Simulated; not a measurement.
# The complex Mg_Al-H in AlN (P6_3mc) at charge 0, part 2 of 2

One charge state (0) of a complex in AlN (P6_3mc), run in a cell of 72 host atoms with 1 Mg put on a site of the host and 1 H added.

Plane-wave PAW DFT, LDA; relaxation and single points of a defect supercell.

So far. Step 2 (Relaxing the atoms, LDA): Neighbours of the added atoms: H73: N12 1.04, Al10 1.99, Al2 1.99 Å.

### Step 3. Single point

Level of this step: plane-wave PAW DFT, LDA; single point of a neutral defect supercell on the structure relaxed with LDA.

This run also reports how far each state near the gap is spread.

q0.point/input.yaml

```yaml
crystal:
  checkpoint: "../q0.relax_smeared.run"
  host: checkpoint
basis:
  ecutwfc: 420
  xc_grid: 2
hamiltonian:
  xc: lda
kpoints:
  mp_grid: { grid: [1, 1, 1] }
scf:
  occupations: { method: fermi_dirac, width: 0.01 }
  max_iter: 100
output:
  forces: true
  eigenvalues: true
  charged_corrections:
    epsilon: [4.5, 4.5, 4.73]
    static_epsilon: [8.21, 8.21, 9.77]
    defect_position: [0.222222, 0.444444, 0.4395]
  eigenstates: { localisation: true }
  populations: true
  band_densities: [{ bands: [v1, v1] }, { bands: [c1, c1] }]
  write_density: true
  write_potential: true
  volumetric_format: npy
checkpoint:
  write: "../q0.point.run"
  compress: false
  write_wavefunctions: false
  write_every: 100000
```

Launch:

```
dft run input.yaml --threads 4 --pin off --max-ram 7536MiB --backend cpu --events-out ev --progress --plain --runs-dir out
```

Numbers of over 12 decimals in the logs are rounded to 6 here.

Log:

```text
[...]
Warning: the atoms were moved onto the symmetric positions of the space group found under crystal.symmetry.tolerance 1.0e-5 (fractional; [...]
crystal.checkpoint: the structure is that of <dir>, a `relax` run, at its step 7: its result, under lda at a charge of 0 e; 73 atoms read, 0 with a starting moment; no density is read with it (checkpoint.read); crystal.structure_sha256 for this input is
[...]
Crystal: 73 atoms, lattice volume = 735.172 Å³
Basis set: ecut = 420 eV, 14445 PW (Γ), exchange–correlation on 128×128×144 points (8 copies of the dense FFT grid, shifted against one another)
Bands: 221, of which v1, the nominal top of the filled ones, is band 148 counted from 1 (147 counted from 0)
Symmetry: 2 space group operations
[...]
k-points: 1
[...]
SCF iter   1: F=—  HF=-33433.766724 eV  |F-HF|=—  |Δ(HF+E_count)|=         —  Δρ=6.88e-3  dr2=3.26e-1  ethr=1.77e-3  ⟨swp⟩=6.0  Hψ=985  notcnv=0  defer=25
[...]
SCF iter   8: F=-33433.642751 eV  HF=-33433.642751 eV  |F-HF|=2.45e-8  |Δ(HF+E_count)|=   2.30e-8  Δρ=2.20e-6  dr2=3.42e-8  ethr=3.38e-11  ⟨swp⟩=24.0  Hψ=2149  notcnv=0
SCF 1 converged in 8 iterations: F = -33433.642751 eV  dr2 = 3.42e-8
[...]
SCF converged after 8 iterations
Free energy (F): -33433.642751 eV
[...]
Internal energy: -33433.642751 eV  (E = F + TS)
E sigma→0 (E₀):  -33433.642751 eV
Fermi energy:    9.407488 eV
[...]
--- Forces (eV/Å), atoms counted from 1 ---
  atom   1  Al    -0.00043301     0.00022203    -0.00058002
  atom   2  Al    -0.00083808     0.00055100    -0.00202843
  atom   3  N      0.00034164    -0.00050245    -0.00005895
  [... 5 atoms left out ...]
  atom   9  Al    -0.00035891    -0.00020721     0.00236124
  atom  10  Al     0.00005814    -0.00100129    -0.00202843
  atom  11  N     -0.00026431     0.00054709    -0.00005895
  atom  12  N     -0.00010397    -0.00006003     0.00441154
  [... 21 atoms left out ...]
  atom  34  Mg    -0.00028502    -0.00016455    -0.00389709
  atom  35  N      0.00050672     0.00029256     0.00134390
  [... 24 atoms left out ...]
  atom  60  N     -0.00051878     0.00039334     0.00016822
  [... 12 atoms left out ...]
  atom  73  H     -0.00209784    -0.00121119    -0.00116671
  max |Σ_I F_I| component: 3.29e-5 eV/Å
--- Band table (eV) ---
[...]
--- Löwdin populations: 73 sites ---
  site symbol       q [e]
     0     Al      1.9038
     1     Al      1.9229
     2      N      6.0334
  [... 5 atoms left out ...]
     8     Al      1.9230
     9     Al      1.9229
    10      N      6.0334
    11      N      6.0029
  [... 21 atoms left out ...]
    33     Mg      8.3775
    34      N      6.0356
  [... 24 atoms left out ...]
    59      N      6.0296
  [... 12 atoms left out ...]
    72      H      0.6982
  spilling = 0.008270 (of n_electrons = 296.000000)
--- Band densities, each state counted as filled ---
  window                                       electrons  max residual (eV)  cut levels
  bands: [v1, v1]                               2.000000             1.3e-9           0
  bands: [c1, c1]                               2.000000             1.3e-4           0
```

Wall time 2.2 s (4 threads of AMD EPYC 9R45, shared host); peak memory 0.87 GiB; 7.7 s of CPU time.

Reading the cycles: dr2 is the Hartree energy of the density residual (eV), the measure of convergence; HF is the Harris–Foulkes estimate of the energy, which meets the free energy F at convergence.

States next to the filling edge at the first k-point, on the run's own zero (eigenstates.tsv). The participation number counts the atoms that a state is spread over, of 73; bands count from 0.

```
spin  band  energy (eV)  occupation  participation  largest share on  share
both   142        6.693        2.00           29.4               N36   0.07
both   143        6.829        2.00           14.1               N39   0.22
both   144        6.882        2.00           36.9               N72   0.05
both   145        6.949        2.00           43.6               N36   0.04
both   146        7.232        2.00            7.0               N36   0.24
both   147        7.275        2.00           30.6               N39   0.11
both   148       11.540        0.00           69.5               H73   0.03
both   149       12.020        0.00           60.9               H73   0.05
both   150       12.089        0.00           66.1               Al2   0.03
both   151       12.715        0.00           36.6               H73   0.10
both   152       12.897        0.00           41.7               Al2   0.06
```

Under LDA at the zone centre alone, the highest filled state is spread over 31 of 73 atoms, and the lowest empty one, 4.26 eV above it, is spread over 69 of 73 atoms.

Löwdin populations of the atoms near the centre, and their excess over far atoms of the same element, which can also hold differences between inequivalent host sites (the log counts sites from 0):

```
atom  distance from the centre (Å)  electrons  excess
 N12                          0.27      6.003  -0.027
 H73                          1.31      0.698       -
Mg34                          1.85      8.378       -
Al10                          1.99      1.923   0.014
 Al2                          1.99      1.923   0.014
 Al9                          2.04      1.923   0.014
 N11                          3.06      6.033   0.004
  N3                          3.06      6.033   0.004
```

Smooth density of the highest filled band in the ac plane at fractional y = 0.444, through the centre, with atoms of Al and N within 0.45 Å of it.

Ten steps, logarithmic in the rise over the least value, from '0' (0.00 Å⁻³) to '9' (0.15 Å⁻³), each cell a mean:
```
01135872000014884210025641
00002785200025862000014630
00014775200036874100025652
00013553001014553100013431
00001221233211221000001110
00000001344320000111100000
00000000222200000011000000
00000011122211000000000000
00000012344321000011100000
00000001233210000001000000
00000000111012332000012210
00123310000146763100135531
00135520000258983000146730
10013531000135786310013663
10003652000004897420014663
00002331000014675310003432
00000110000002343100000110
11000000011000000011100000
10000000000000000111100000
00000000000000000000000000
01100000000000000011100000
00000000000000110001000000
00012331000012332100001110
11135663100024664210024432
```
Columns run along a (9.3 Å), rows up along c (9.9 Å). Atoms in or near the plane, at fractional coordinates: Al at (0.23, 0.23), N at (0.19, 0.43), Al at (0.22, 0.75), N at (0.22, 0.94), Al at (0.56, 0.25), N at (0.56, 0.44), Al at (0.55, 0.75), N at (0.56, 0.94), Al at (0.89, 0.25), N at (0.89, 0.44), Al at (0.89, 0.75), N at (0.89, 0.94).

Smooth density of the lowest empty band in the ac plane at fractional y = 0.444, through the centre, with atoms of Al and N within 0.45 Å of it.

Ten steps, logarithmic in the rise over the least value, from '_' (0.01 × 1e-2 Å⁻³) to '@' (4.10 × 1e-2 Å⁻³), each cell a mean:
```
..::::..**%%%%**::--==::::**%%%%++..----..==##%%##--
..--::..**%%%%##::::--..--##@@%%++..::--__++%%@@##==
--====::--****==__::--::..++****--..----..--**##++..
++++++==--....__..------::........------::........--
++++++++==--....::::::----::..::--==------::....--++
==--======::::::..____..::::::::----......::::::--==
..__..::------::..__..__..::::::::..______..::::::::
______..==++++==::__..__..------::________::--==--::
______::==++**++==--....::--====--::....::--======::
....::--==++******++====--------------==========--::
::::::::--==++********++--::....::==++++++==::......
__......----::==******==..::====..--==++==..--++==..
__..__++%%%%++::==++++--::##%%##==..--==::--##%%%%++
..--::**@@@@##----++++::--##@@##==..----..++%%@@@@++
==++====%%%%##--::====--..++**++::..----..--**##**::
******==::==--..--======::........------::__..::::==
******++==....::--======--::....----------::..::==**
++++======::::::::::::::--::..::::::......::::::--++
::....::::::::....______..::::::::________..::::::--
______..::----::..______::------::________::----::::
______..--======--......--======--::....::--==----::
......::----==============------============------::
::::::::..__..::==++++==--::....::==++++==--::......
..::::__::++==::::==++==..::====..--==++--..--==--__
```
Columns run along a (9.3 Å), rows up along c (9.9 Å). Atoms in or near the plane, at fractional coordinates: Al at (0.23, 0.23), N at (0.19, 0.43), Al at (0.22, 0.75), N at (0.22, 0.94), Al at (0.56, 0.25), N at (0.56, 0.44), Al at (0.55, 0.75), N at (0.56, 0.94), Al at (0.89, 0.25), N at (0.89, 0.44), Al at (0.89, 0.75), N at (0.89, 0.94).

Electrostatic potential energy in the ac plane at fractional y = 0.444, through the centre, with atoms of Al and N within 0.45 Å of it. With pseudopotentials it is smooth inside the atoms' cores, unlike the true potential.

Ten even steps from '0' (-41 eV) to '9' (11 eV), each cell a mean:
```
87885004887883006887871028
99994004999982006999960017
99998558999997458999995369
99998778999998779999998789
99986666899976667899976667
89976886799967886899867876
99986776799976876899867766
99997667999987667999986668
99999889999999889999998899
99999999999999999999999999
98899999998999999988999999
87899899988899889877898789
88873148988895116887872028
99860017999994004999971017
99984248999997337999995369
99998789999998778999998789
99987667899986667899976667
89986776799976886899867876
99976886799976776899867866
99986666899987667999976668
99998778999999889999998899
99999999999999999999999999
98899999988899999988999999
87788668987898779877898789
```
Columns run along a (9.3 Å; values clipped at the 3rd and 97th percentile), rows up along c (9.9 Å). Atoms in or near the plane, at fractional coordinates: Al at (0.23, 0.23), N at (0.19, 0.43), Al at (0.22, 0.75), N at (0.22, 0.94), Al at (0.56, 0.25), N at (0.56, 0.44), Al at (0.55, 0.75), N at (0.56, 0.94), Al at (0.89, 0.25), N at (0.89, 0.44), Al at (0.89, 0.75), N at (0.89, 0.94).

From the caveats of place-levels on the LDA run of this state at the zone centre alone, each cut to its opening words:

- charge 0: its only k-point is the zone centre, where a defect's energies can be off by tenths of an eV or more

### Step 4. Results

| Property | Result |
| --- | --- |
| charge | 0 |
| total moment | none, the run has no spin polarisation |
| energy gained in the first finished relaxation of this state as set up | 3.83 eV, from the start as set up |
| largest displacement from the places given at the start | 0.29 Å |
| atoms nearest to the centre | N 0.27, H 1.31, Mg 1.85, Al 1.99, Al 1.99, Al 2.04 Å |
| highest filled state at the first k-point | spread over 31 of 73 atoms |
| lowest empty state at the first k-point | 4.26 eV above it, spread over 69 of 73 atoms |

At charge 0 the cell relaxes by 3.83 eV from its start (a figure that depends in part on that start) in its first finished relaxation; after the last one (LDA) atoms stand up to 0.29 Å from the places given at the start; at the first k-point the highest filled state is spread over 31 of 73 atoms and the lowest empty one lies 4.26 eV above it. place-levels (LDA) holds charge 0 at 0 μB. The energy fell by 3.828 eV from the randomly displaced start; against the sites as typed, H73 ends farthest off, by 0.29 Å, once the mean shift is taken out. What this leaves open: sampling at the zone centre alone can move energies of charged and open-shell states by tenths of an eV or more in cells of this size; LDA makes the gap too small and tends to spread out bound carriers.

[Logs are printed without paths, hosts, clocks, repeated set-up lines and the standing remarks that a program may print on its own settings, such as how far it seeks lower states.]

[Hosts, paths, dates, database ids (printed as entryN), source tags and the programs' standing remarks are cut or masked in the printed files.]

[A defect's name tells the site on which it was built; relaxed atoms can leave that site.]

[For some hosts the program warned that the k-mesh of the response run may be too coarse for force constants and the static dielectric constant; such warnings are not shown here.]
